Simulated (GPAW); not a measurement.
Two runs on ZrSe2 (P-3m1).

The database entry behind the starting cell differs from later determinations by our own check (c about 0.8 % long), so it need not match the best structure at ambient conditions.

Symmetry: P-3m1, No. 164, trigonal system. Conventional cell: a = 3.798 Å, b = 3.798 Å, c = 6.192 Å, α = 90.00°, β = 90.00°, γ = 120.00°. Nearest to Zr lie 6 Se at 2.68 Å. Nearest to Se lie 3 Zr at 2.68 Å. Farther neighbours and most contacts between anions are not listed.

```xyz
3
Lattice="3.7980 0.0000 0.0000 -1.8990 3.2892 0.0000 0.0000 0.0000 6.1920" Properties=species:S:1:pos:R:3 pbc="T T T"
Zr    0.0000    0.0000    0.0000
Se    0.0000    2.1928    1.5480
Se    1.8990    1.0964    4.6440
```

The cell and positions come from the Crystallography Open Database and are kept as given unless a step says otherwise.

The first (GPAW, G0W0 on LDA, PAW, 3×3×2 mesh, 175 bands, screening to 100 eV, Godby-Needs plasmon pole) moved the gap on the mesh from 0.52 eV to 1.38 eV.

**Question.** What gap does the second give (GPAW, G0W0 on LDA, PAW, 3×3×2 mesh, 175 bands, screening to 100 eV, multipole)?

1.39 eV, that is +0.01 eV from the first. These two treatments agree here; that need not hold for other pole counts or grids.

These stock PAW sets were not made for GW; the filled d or f shell of Se lies in the frozen core, which bears on start and correction.

In the G0W0 run levels were corrected at 2 k points alone, so a gap called «on the mesh» is the least over those, and an edge elsewhere would be missed.

Wall times in the study that this comes from, which may hold more runs than are used here (GPAW, LDA, ZrSe2, 3 atoms, k-mesh 3×3×2, cutoff 450 eV), all on 4 MPI ranks of Intel Xeon 6975P-C (Granite Rapids), shared host:

| run | bands | screening cutoff | frequencies | wall time |
| --- | --- | --- | --- | --- |
| states at fixed density | 185 | – | – | 7.4 s |
| G0W0 | 175 | 100 eV | plasmon pole | 13 s |
| G0W0 | 175 | 100 eV | – | 27 s |

Each time is that of one step. Some steps read the files of earlier runs, which need not all be listed here.

[Paths, hosts, dates, memory and timing lines, banners, echoed tables and standing remarks are left out of the program output.]

[Logs are printed without paths, hosts, clocks, repeated set-up lines and the standing remarks that a program may print on its own settings, such as how far it seeks lower states.]

[Runs of the session that timed out or met a known fault of the program may be left out.]

[Hosts, paths, dates, database ids (printed as entryN), source tags and the programs' standing remarks are cut or masked in the printed files.]
